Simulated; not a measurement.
# CaCd (Pm-3m): heat capacity C_V against temperature, fitted and tested on a withheld row

System: CaCd (Pm-3m), 1 Ca and 1 Cd in the cell. Cell as run: a = 3.770, b = 3.770, c = 3.770 Å, angles 90.0, 90.0, 90.0°, 2 atoms. From the study “CaCd (Pm-3m): from the cell to its phonons”.

Method: DFT PBEsol, scalar-relativistic, plane waves, PAW; PAW set soft_1. Settings shared by all rows: cutoff 420 eV, 12×12×12 k-mesh, 4×4×4 q-mesh, Methfessel-Paxton occupations, smearing width 0.2 eV, PAW set soft 1. These are harmonic frequencies at zero temperature: anharmonic shifts, linewidths and thermal expansion are left out.

Harmonic thermodynamic functions per atom, from the density of states. Interpolated from a 4×4×4 q mesh.

Results; the value marked ? is withheld:

| temperature (K) | heat capacity C_V (J/mol-atom/K) |
| --- | --- |
| 0 | 0.00 |
| 50 | 12.59 |
| 100 | 19.94 |
| 200 | 23.47 |
| 300 | 24.27 |
| 400 | 24.56 |
| 500 | ? |
| 600 | 24.77 |
| 700 | 24.81 |
| 800 | 24.84 |
| 900 | 24.86 |
| 1000 | 24.88 |

Q: Choose a law, fit it, and give the withheld heat capacity C_V (temperature = 500 K).

**Law.** At high temperature the harmonic heat capacity approaches 3R as C_V = 3R (1 − Θ²/20T² + b/T⁴), a parabola in 1/T², with Θ the second-moment Debye temperature. Only rows above 0.85 × 3R are used. In symbols, C_V = c0 + c1 w + c2 w², w = 10⁴/T², with heat capacity C_V in J/mol-atom/K.

**Fit.** Least squares on 8 rows gives c0 = 24.9369, c1 = -6.1037 and c2 = 0.94303.

| temperature (K) | w | computed | fit | computed − fit |
| --- | --- | --- | --- | --- |
| 200 | 0.25 | 23.47 | 23.470 | 0.000 |
| 300 | 0.11111 | 24.27 | 24.270 | 0.000 |
| 400 | 0.0625 | 24.56 | 24.559 | 0.001 |
| 600 | 0.027778 | 24.77 | 24.768 | 0.002 |
| 700 | 0.020408 | 24.81 | 24.813 | -0.003 |
| 800 | 0.015625 | 24.84 | 24.842 | -0.002 |
| 900 | 0.012346 | 24.86 | 24.862 | -0.002 |
| 1000 | 0.01 | 24.88 | 24.876 | 0.004 |

The intercept, 24.94, stands against 3R = 24.94 J/(mol K). From the linear term, Θ = √(−20 × 10⁴ c1 / c0) = 221 K.

**Prediction.** At temperature = 500 K, w = 0.04, so the law predicts 24.694 J/mol-atom/K. The computed value is 24.69 J/mol-atom/K, within one unit of its last digit of the prediction. The row lies between fitted rows, so this is an interpolation. The miss is of the size of the rounding of the printed values.

Cost of the run (DFPT phonons, PBEsol, CaCd, 2 atoms, k-mesh 12×12×12, cutoff 420 eV, q-mesh 4×4×4): 6.2 min of wall time on 4 threads of Arm Neoverse V2, shared host.

[Hosts, paths, dates, database ids (printed as entryN), source tags and the programs' standing remarks are cut or masked in the printed files.]
